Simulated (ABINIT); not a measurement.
MgO (P6_3mc), treated twice.

Symmetry: P6_3mc, No. 186, hexagonal system. Conventional cell: a = 3.308 Å, b = 3.308 Å, c = 4.983 Å, α = 90.00°, β = 90.00°, γ = 120.00°. Nearest to Mg lie 4 O at 1.97 to 1.99 Å. Nearest to O lie 4 Mg at 1.97 to 1.99 Å. Farther neighbours and most contacts between anions are not listed.

```xyz
4
Lattice="3.3078 0.0000 0.0000 -1.6539 2.8646 0.0000 0.0000 0.0000 4.9829" Properties=species:S:1:pos:R:3 pbc="T T T"
Mg    0.0000    1.9098    0.0108
Mg    1.6539    0.9549    2.5022
O     0.0000    1.9098    2.0053
O     1.6539    0.9549    4.4968
```

The cell and positions are those that the Materials Project relaxed with its own functionals (PBE, PBE+U or r2SCAN), kept fixed. This is not the form that MgO usually takes at ambient conditions.

The first (ABINIT, G0W0 on PBEsol, norm-conserving files, 3×3×2 mesh, 73 bands, screening to 130.6 eV, Godby-Needs plasmon pole) moved the gap on the mesh from 3.36 eV to 5.31 eV.

Question: What gap does the second give (ABINIT, evGW on PBEsol, norm-conserving files, 3×3×2 mesh, 73 bands, screening to 130.6 eV, Godby-Needs plasmon pole, carried to self-consistency)?

6.41 eV, that is +1.10 eV from the first. Updating W too weakens the screening and widens the gap further.

The 3×3×2 mesh is coarse for this cell, which bears on the long-range parts of exchange and screening.

In the updated screening the q = 0 part is built from Kohn-Sham bands under a rigid shift, the other q from the quasiparticle levels.

Wall times in the study that this comes from, which may hold more runs than are used here (ABINIT, PBEsol, MgO, 4 atoms, cutoff 38 Ha), all on 4 MPI ranks of Arm Neoverse V1, shared host:

| run | k-mesh | bands | screening cutoff | frequencies | runs | wall time |
| --- | --- | --- | --- | --- | --- | --- |
| SCF | 6×6×4 | – | – | – | 1 | 17 s |
| states at fixed density | 3×3×2 | 79 | – | – | 1 | 13 s |
| screening | 3×3×2 | 73 | 4.8 Ha | plasmon pole | 1 | 8.7 s |
| G0W0 self-energy | 3×3×2 | 73 | 4.8 Ha | plasmon pole | 1 | 3.1 s |
| screening, one cycle | 3×3×2 | 73 | 4.8 Ha | plasmon pole | 8 | 4.4 to 6.6 s each |
| evGW self-energy, one cycle | 3×3×2 | 73 | 4.8 Ha | plasmon pole | 4 | 34 s each |

Each time is that of one step. Some steps read the files of earlier runs, which need not all be listed here.

[Paths, hosts, dates, memory and timing lines, banners, echoed tables and standing remarks are left out of the program output.]

[Logs are printed without paths, hosts, clocks, repeated set-up lines and the standing remarks that a program may print on its own settings, such as how far it seeks lower states.]

[Runs of the session that timed out or met a known fault of the program may be left out.]

[Hosts, paths, dates, database ids (printed as entryN), source tags and the programs' standing remarks are cut or masked in the printed files.]

[G0W0 gaps are taken among the corrected bands and points alone; a level outside them can change the order at an edge.]

[Where the unnamed code stands beside ABINIT at settings called matched, ABINIT's density can come from a denser mesh and the files from another edition; pairs whose starting gaps differed by over 0.03 eV were left out, so agreement reads better than it is.]
